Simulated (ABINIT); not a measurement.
Planning a run of ABINIT 10.8.3 on CaS (Oldhamite). The input:

```
acell 3*1.0 Angstrom
rprim 
  -0.000000000000 2.843000000000 2.843000000000
  2.843000000000 -0.000000000000 2.843000000000
  2.843000000000 2.843000000000 -0.000000000000
ntypat 2
znucl 20 16
natom 2
typat 1 2
xred 
  0.000000000000 0.000000000000 0.000000000000
  0.500000000000 0.500000000000 0.500000000000
pp_dirpath "pseudos"
pseudos "Ca.upf, S.upf"
ecut 28
ngkpt 4 4 4
nshiftk 1
shiftk 0 0 0
kptopt 1
chksymbreak 0
istwfk *1
occopt 1
irdwfk 1
optdriver 3
nband 112
ecuteps 6
inclvkb 2
awtr 1
symchi 1
irdqps 1
gwcalctyp 28
nqptdm 7
qptdm 
  0.2500000000 0.0000000000 0.0000000000
  0.5000000000 0.0000000000 0.0000000000
  0.2500000000 0.2500000000 0.0000000000
  0.5000000000 0.2500000000 0.0000000000
  -0.2500000000 0.2500000000 0.0000000000
  0.5000000000 0.5000000000 0.0000000000
  -0.2500000000 0.5000000000 0.2500000000
indata_prefix "in"
outdata_prefix "out"
tmpdata_prefix "tmp"
```

The database entry behind the starting cell differs from later determinations by our own check (0.1 to 0.3 % short, probably kX units), so it need not match the best structure at ambient conditions.

```sh
OMP_NUM_THREADS=1 mpirun -n 4 abinit run.abi > log; mrgscr < mrgscr.stdin
```

How long will it take on 4 MPI ranks of Arm Neoverse V1, shared host, and how much memory?

It took 19 s; on shared hardware allow 9.4 s to 37 s. Peak host memory was 0.66 GiB.

[Paths, hosts, dates, memory and timing lines, banners, echoed tables and standing remarks are left out of the program output.]

[Logs are printed without paths, hosts, clocks, repeated set-up lines and the standing remarks that a program may print on its own settings, such as how far it seeks lower states.]

[Runs of the session that timed out or met a known fault of the program may be left out.]

[Hosts, paths, dates, database ids (printed as entryN), source tags and the programs' standing remarks are cut or masked in the printed files.]

[G0W0 gaps are taken among the corrected bands and points alone; a level outside them can change the order at an edge.]

[Where the unnamed code stands beside ABINIT at settings called matched, ABINIT's density can come from a denser mesh and the files from another edition; pairs whose starting gaps differed by over 0.03 eV were left out, so agreement reads better than it is.]
